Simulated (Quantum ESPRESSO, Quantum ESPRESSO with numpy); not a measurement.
# ZnO (zincite): band edges against volume, part 2 of 2

How do the gap and the masses of ZnO (zincite) follow its volume? The cell was relaxed beforehand at this level; its volume lies 0.9 % under that of the starting entry.

Quantum ESPRESSO 7.5; DFT PBEsol, scalar-relativistic, plane waves, GBRV ultrasoft pseudopotentials.

So far, gap (eV): step 4 (band edges, V/V0 = 1) 0.722; step 6 (cell volume -2.0 %) 0.750; step 8 (cell volume +2.0 %) 0.694; step 10 (cell volume -4.0 %) 0.779; step 12 (cell volume +4.0 %) 0.666.

## Step 14: Band edges, V/V0 = 0.94

The input, bands.in:

```
 &control
  verbosity = 'high'
    calculation='bands',
    prefix='x',
    outdir='./tmp',
    pseudo_dir='./pseudo',
 /
 &system
  nbnd = 36
    ibrav=0,
    nat=4,
    ntyp=2,
    ecutwfc=45.0,
    ecutrho=270.0,
    occupations='smearing',
    smearing='gaussian',
    degauss=0.001,
 /
 &electrons
  diago_full_acc = .true.
  diago_thr_init = 1.0d-9
    conv_thr=1.0d-10,
    mixing_beta=0.7,
    electron_maxstep=100,
 /
  ATOMIC_SPECIES
 Zn     65.3800  Zn.upf
 O      15.9990  O.upf
CELL_PARAMETERS angstrom
     3.165099929    0.000000000    0.000000000
    -1.582549964    2.741056944    0.000000000
     0.000000000    0.000000000    5.108657503
ATOMIC_POSITIONS crystal
 Zn     0.333333333   0.666666667   0.500061780
 Zn     0.666666667   0.333333333   0.000061780
 O      0.666666667   0.333333333   0.378948220
 O      0.333333333   0.666666667   0.878948220
K_POINTS crystal
 106
   0.000000000  0.000000000  0.000000000 1
   0.004029930 -0.002014965  0.000000000 1
   0.000000000  0.003490022  0.000000000 1
   0.000000000  0.000000000  0.006504545 1
   0.002849591  0.001043023  0.000000000 1
   0.002849591 -0.003892614  0.000000000 1
   0.002849591 -0.001424796  0.004599408 1
   0.002849591 -0.001424796 -0.004599408 1
      [... 98 more points cut here ...]
```

Started as:

```bash
$ OMP_NUM_THREADS=1 mpirun -n 4 pw.x -nk 4 -in bands.in > bands.out
```

Run time: 11 s. Hardware: 4 MPI ranks of Arm Neoverse V1, shared host; peak memory 0.39 GiB.

Principal masses from central differences at 0.008 and 0.03 1/Å; none where several bands meet, where no mass tensor could be fitted or where the gap at the point is too small for a parabola; 0.04 and 0.08 1/Å away from Γ, extrapolated to zero step, since the plane-wave count jumps with k. Band extrema:

```
      band  point  k1  k2  k3  valleys in the zone  degeneracy  E - E_VBM (eV)  direct gap there (eV)  m1 (m_e)  m2 (m_e)  m3 (m_e)  DOS mass of one valley (m_e)  conductivity mass (m_e)  non-parabolicity (1/eV)
conduction      Γ   0   0   0                    1           1          0.8075                 0.8075      0.15      0.15     0.153                         0.151                    0.151                        -
   valence      Γ   0   0   0                    1           2               0                 0.8075         -         -         -                             -                        -                        -
```

The gap is 0.807 eV, +86 meV against the first member of the series.

## Step 15: Cell, V/V0 = 1.06

The cell differs from the one that the last finished run ended in (a 3.165 → 3.294 Å, b 3.165 → 3.294 Å, c 5.109 → 5.318 Å).

The input, relax.in:

```
 &control
    calculation='vc-relax',
    prefix='x',
    outdir='./tmp',
    pseudo_dir='./pseudo',
    tprnfor=.true.,
    tstress=.true.,
    forc_conv_thr=1.5d-04,
    etot_conv_thr=1.0d-06,
    nstep=40,
 /
 &system
    ibrav=0,
    nat=4,
    ntyp=2,
    ecutwfc=45.0,
    ecutrho=270.0,
    occupations='smearing',
    smearing='gaussian',
    degauss=0.001,
 /
 &electrons
    conv_thr=1.0d-10,
    mixing_beta=0.7,
    electron_maxstep=100,
 /
 &ions
 /
 &cell
    press_conv_thr=0.1,
    cell_dofree='shape',
 /
ATOMIC_SPECIES
 Zn     65.3800  Zn.upf
 O      15.9990  O.upf
CELL_PARAMETERS angstrom
     3.294212802    0.000000000    0.000000000
    -1.647106401    2.852871972    0.000000000
     0.000000000    0.000000000    5.318098173
ATOMIC_POSITIONS crystal
 Zn     0.333333333   0.666666667   0.500039967
 Zn     0.666666667   0.333333333   0.000039967
 O      0.666666667   0.333333333   0.378970033
 O      0.333333333   0.666666667   0.878970033
K_POINTS automatic
 9 9 4 0 0 0
```

Started as:

```bash
$ OMP_NUM_THREADS=1 mpirun -n 4 pw.x -nk 4 -in relax.in > relax.out
```

Run time: 28 s. Hardware: 4 MPI ranks; peak memory 0.39 GiB; 1.8 min of CPU time.

The pressure is -7.50 GPa.

## Step 16: Band edges, V/V0 = 1.06

The input, bands.in:

```
 &control
  verbosity = 'high'
    calculation='bands',
    prefix='x',
    outdir='./tmp',
    pseudo_dir='./pseudo',
 /
 &system
  nbnd = 36
    ibrav=0,
    nat=4,
    ntyp=2,
    ecutwfc=45.0,
    ecutrho=270.0,
    occupations='smearing',
    smearing='gaussian',
    degauss=0.001,
 /
 &electrons
  diago_full_acc = .true.
  diago_thr_init = 1.0d-9
    conv_thr=1.0d-10,
    mixing_beta=0.7,
    electron_maxstep=100,
 /
  ATOMIC_SPECIES
 Zn     65.3800  Zn.upf
 O      15.9990  O.upf
CELL_PARAMETERS angstrom
     3.294156959    0.000000000    0.000000000
    -1.647078480    2.852823611    0.000000000
     0.000000000    0.000000000    5.318278481
ATOMIC_POSITIONS crystal
 Zn     0.333333333   0.666666667   0.500029921
 Zn     0.666666667   0.333333333   0.000029921
 O      0.666666667   0.333333333   0.378980079
 O      0.333333333   0.666666667   0.878980079
K_POINTS crystal
 106
   0.000000000  0.000000000  0.000000000 1
   0.004194251 -0.002097125  0.000000000 1
   0.000000000  0.003632328  0.000000000 1
   0.000000000  0.000000000  0.006771442 1
   0.002965783  0.001085552  0.000000000 1
   0.002965783 -0.004051335  0.000000000 1
   0.002965783 -0.001482892  0.004788133 1
   0.002965783 -0.001482892 -0.004788133 1
      [... 98 more points cut here ...]
```

Started as:

```bash
$ OMP_NUM_THREADS=1 mpirun -n 4 pw.x -nk 4 -in bands.in > bands.out
```

Elapsed: 16 s, on 4 MPI ranks; peak memory 0.39 GiB; 65 s of CPU time.

Principal masses from central differences at 0.008 and 0.03 1/Å; none where several bands meet, where no mass tensor could be fitted or where the gap at the point is too small for a parabola; 0.04 and 0.08 1/Å away from Γ, extrapolated to zero step, since the plane-wave count jumps with k. Band extrema:

```
      band  point  k1  k2  k3  valleys in the zone  degeneracy  E - E_VBM (eV)  direct gap there (eV)  m1 (m_e)  m2 (m_e)  m3 (m_e)  DOS mass of one valley (m_e)  conductivity mass (m_e)  non-parabolicity (1/eV)
conduction      Γ   0   0   0                    1           1           0.638                  0.638      0.12      0.12     0.122                          0.12                     0.12                      1.3
   valence      Γ   0   0   0                    1           2               0                  0.638         -         -         -                             -                        -                        -
```

The gap is 0.638 eV, -84 meV against the first member of the series.

## Step 17: Cell, V/V0 = 0.91

The cell differs from the one that the last finished run ended in (a 3.294 → 3.131 Å, b 3.294 → 3.131 Å, c 5.318 → 5.054 Å).

Edit relax.in of step 15 so:

```diff
@@ -36,5 +36,5 @@
 CELL_PARAMETERS angstrom
-     3.294212802    0.000000000    0.000000000
-    -1.647106401    2.852871972    0.000000000
-     0.000000000    0.000000000    5.318098173
+     3.130858882    0.000000000    0.000000000
+    -1.565429441    2.711403327    0.000000000
+     0.000000000    0.000000000    5.054383521
 ATOMIC_POSITIONS crystal
```

Started as:

```bash
$ OMP_NUM_THREADS=1 mpirun -n 4 pw.x -nk 4 -in relax.in > relax.out
```

It took 20 s on 4 MPI ranks; peak memory 0.39 GiB; 80 s of CPU time.

The pressure is 17.17 GPa.

## Step 18: Band edges, V/V0 = 0.91

The input, bands.in:

```
 &control
  verbosity = 'high'
    calculation='bands',
    prefix='x',
    outdir='./tmp',
    pseudo_dir='./pseudo',
 /
 &system
  nbnd = 36
    ibrav=0,
    nat=4,
    ntyp=2,
    ecutwfc=45.0,
    ecutrho=270.0,
    occupations='smearing',
    smearing='gaussian',
    degauss=0.001,
 /
 &electrons
  diago_full_acc = .true.
  diago_thr_init = 1.0d-9
    conv_thr=1.0d-10,
    mixing_beta=0.7,
    electron_maxstep=100,
 /
  ATOMIC_SPECIES
 Zn     65.3800  Zn.upf
 O      15.9990  O.upf
CELL_PARAMETERS angstrom
     3.131077547    0.000000000    0.000000000
    -1.565538774    2.711592697    0.000000000
     0.000000000    0.000000000    5.053677579
ATOMIC_POSITIONS crystal
 Zn     0.333333333   0.666666667   0.500070435
 Zn     0.666666667   0.333333333   0.000070435
 O      0.666666667   0.333333333   0.378939565
 O      0.333333333   0.666666667   0.878939565
K_POINTS crystal
 106
   0.000000000  0.000000000  0.000000000 1
   0.003986612 -0.001993306  0.000000000 1
   0.000000000  0.003452507  0.000000000 1
   0.000000000  0.000000000  0.006434542 1
   0.002818960  0.001031811  0.000000000 1
   0.002818960 -0.003850771  0.000000000 1
   0.002818960 -0.001409480  0.004549908 1
   0.002818960 -0.001409480 -0.004549908 1
      [... 98 more points cut here ...]
```

Started as:

```bash
$ OMP_NUM_THREADS=1 mpirun -n 4 pw.x -nk 4 -in bands.in > bands.out
```

It took 11 s on 4 MPI ranks; peak memory 0.39 GiB; 42 s of CPU time.

Principal masses from central differences at 0.008 and 0.03 1/Å; none where several bands meet, where no mass tensor could be fitted or where the gap at the point is too small for a parabola; 0.04 and 0.08 1/Å away from Γ, extrapolated to zero step, since the plane-wave count jumps with k. Band extrema:

```
      band  point  k1  k2  k3  valleys in the zone  degeneracy  E - E_VBM (eV)  direct gap there (eV)  m1 (m_e)  m2 (m_e)  m3 (m_e)  DOS mass of one valley (m_e)  conductivity mass (m_e)  non-parabolicity (1/eV)
conduction      Γ   0   0   0                    1           1          0.8514                 0.8514     0.158     0.158     0.162                          0.16                     0.16                        -
   valence      Γ   0   0   0                    1           2               0                 0.8514         -         -         -                             -                        -                        -
```

The gap is 0.851 eV, +129 meV against the first member of the series.

## Step 19: Cell, V/V0 = 0.88

The cell differs from the one that the last finished run ended in (a 3.131 → 3.096 Å, b 3.131 → 3.096 Å, c 5.054 → 4.998 Å).

Edit relax.in of step 17 so:

```diff
@@ -36,5 +36,5 @@
 CELL_PARAMETERS angstrom
-     3.130858882    0.000000000    0.000000000
-    -1.565429441    2.711403327    0.000000000
-     0.000000000    0.000000000    5.054383521
+     3.096068681    0.000000000    0.000000000
+    -1.548034341    2.681274130    0.000000000
+     0.000000000    0.000000000    4.998219055
 ATOMIC_POSITIONS crystal
```

Started as:

```bash
$ OMP_NUM_THREADS=1 mpirun -n 4 pw.x -nk 4 -in relax.in > relax.out
```

Run time: 51 s. Hardware: 4 MPI ranks; peak memory 0.39 GiB.

The pressure is 25.06 GPa.

## Step 20: Band edges, V/V0 = 0.88

The input, bands.in:

```
 &control
  verbosity = 'high'
    calculation='bands',
    prefix='x',
    outdir='./tmp',
    pseudo_dir='./pseudo',
 /
 &system
  nbnd = 36
    ibrav=0,
    nat=4,
    ntyp=2,
    ecutwfc=45.0,
    ecutrho=270.0,
    occupations='smearing',
    smearing='gaussian',
    degauss=0.001,
 /
 &electrons
  diago_full_acc = .true.
  diago_thr_init = 1.0d-9
    conv_thr=1.0d-10,
    mixing_beta=0.7,
    electron_maxstep=100,
 /
  ATOMIC_SPECIES
 Zn     65.3800  Zn.upf
 O      15.9990  O.upf
CELL_PARAMETERS angstrom
     3.095338730    0.000000000    0.000000000
    -1.547669365    2.680641973    0.000000000
     0.000000000    0.000000000    5.000576719
ATOMIC_POSITIONS crystal
 Zn     0.333333333   0.666666667   0.500250568
 Zn     0.666666667   0.333333333   0.000250568
 O      0.666666667   0.333333333   0.378759432
 O      0.333333333   0.666666667   0.878759432
K_POINTS crystal
 106
   0.000000000  0.000000000  0.000000000 1
   0.003941108 -0.001970554  0.000000000 1
   0.000000000  0.003413099  0.000000000 1
   0.000000000  0.000000000  0.006366932 1
   0.002786784  0.001020034  0.000000000 1
   0.002786784 -0.003806818  0.000000000 1
   0.002786784 -0.001393392  0.004502101 1
   0.002786784 -0.001393392 -0.004502101 1
      [... 98 more points cut here ...]
```

Started as:

```bash
$ OMP_NUM_THREADS=1 mpirun -n 4 pw.x -nk 4 -in bands.in > bands.out
```

The job ended after 10 s (4 MPI ranks; peak memory 0.39 GiB).

Principal masses from central differences at 0.008 and 0.03 1/Å; none where several bands meet, where no mass tensor could be fitted or where the gap at the point is too small for a parabola; 0.04 and 0.08 1/Å away from Γ, extrapolated to zero step, since the plane-wave count jumps with k. Band extrema:

```
      band  point  k1  k2  k3  valleys in the zone  degeneracy  E - E_VBM (eV)  direct gap there (eV)  m1 (m_e)  m2 (m_e)  m3 (m_e)  DOS mass of one valley (m_e)  conductivity mass (m_e)  non-parabolicity (1/eV)
conduction      Γ   0   0   0                    1           1           0.895                  0.895     0.167     0.167      0.17                         0.168                    0.168                        -
   valence      Γ   0   0   0                    1           2               0                  0.895         -         -         -                             -                        -                        -
```

The gap is 0.895 eV, +173 meV against the first member of the series.

## Step 21: The series

This step: DFT PBEsol, scalar-relativistic, plane waves, GBRV ultrasoft pseudopotentials (Quantum ESPRESSO with numpy post-processing).

Volume imposed, shape and ions relaxed. Series, by row:

```
V/V0  strain of the first free axis  strain of the second free axis  pressure (GPa)  volume (Å³/atom)  gap (eV)  VBM  CBM  electron conductivity mass (m_e)  hole conductivity mass (m_e)  next valence level below the top (eV)
0.88                              -                               -           25.06             10.37     0.895    Γ    Γ                             0.168                          1.76                                      -
0.91                              -                               -           17.17             10.73    0.8514    Γ    Γ                              0.16                          1.81                                      -
0.94                              -                               -           10.49             11.08    0.8075    Γ    Γ                             0.151                          1.86                                 0.1163
0.96                              -                               -            6.61             11.32    0.7786    Γ    Γ                             0.146                           1.9                                 0.1085
0.98                              -                               -            3.14             11.55    0.7504    Γ    Γ                              0.14                          1.96                                 0.1005
   1                              -                               -            0.03             11.79     0.722    Γ    Γ                             0.135                             2                                  0.094
1.02                              -                               -           -2.76             12.02    0.6937    Γ    Γ                              0.13                          2.03                                  0.088
1.04                              -                               -           -5.25             12.26     0.666    Γ    Γ                             0.125                          2.07                                 0.0817
1.06                              -                               -            -7.5             12.49     0.638    Γ    Γ                              0.12                          2.13                                 0.0767
```

## Step 22: Summary of results

```yaml
v_v0_0p88: gap 0.895 eV, electron conductivity mass 0.168 mₑ, pressure 25.1 GPa
v_v0_0p91: gap 0.851 eV, electron conductivity mass 0.16 mₑ, pressure 17.2 GPa
v_v0_0p94: gap 0.807 eV, electron conductivity mass 0.151 mₑ, pressure 10.5 GPa
v_v0_0p96: gap 0.779 eV, electron conductivity mass 0.146 mₑ, pressure 6.6 GPa
v_v0_0p98: gap 0.750 eV, electron conductivity mass 0.14 mₑ, pressure 3.1 GPa
v_v0_1: gap 0.722 eV, electron conductivity mass 0.135 mₑ, pressure 0.0 GPa
v_v0_1p02: gap 0.694 eV, electron conductivity mass 0.13 mₑ, pressure -2.8 GPa
v_v0_1p04: gap 0.666 eV, electron conductivity mass 0.125 mₑ, pressure -5.2 GPa
v_v0_1p06: gap 0.638 eV, electron conductivity mass 0.12 mₑ, pressure -7.5 GPa
```

**Reading.** A parabola through the 5 volumes nearest rest with the conduction minimum at Γ gives dE_g/dlnV = -1.41 eV at V/V0 = 1, and the pressures give a bulk modulus of 148 GPa there, so the gap moves by 10 meV/GPa. The structure type is kept, and no dislocations or phase changes relieve the strain. Masses in the series are curvatures where the edge is a single band and thermal averages where it is degenerate or crowded, so they are not all alike in kind. Semilocal functionals usually give gaps that are too small, and light masses that are too light along with them.

[Launcher and loader lines and one remark on files are left out of these logs.]

[Logs are printed without paths, hosts, clocks, repeated set-up lines and the standing remarks that a program may print on its own settings, such as how far it seeks lower states.]

[Hosts, paths, dates, database ids (printed as entryN), source tags and the programs' standing remarks are cut or masked in the printed files.]
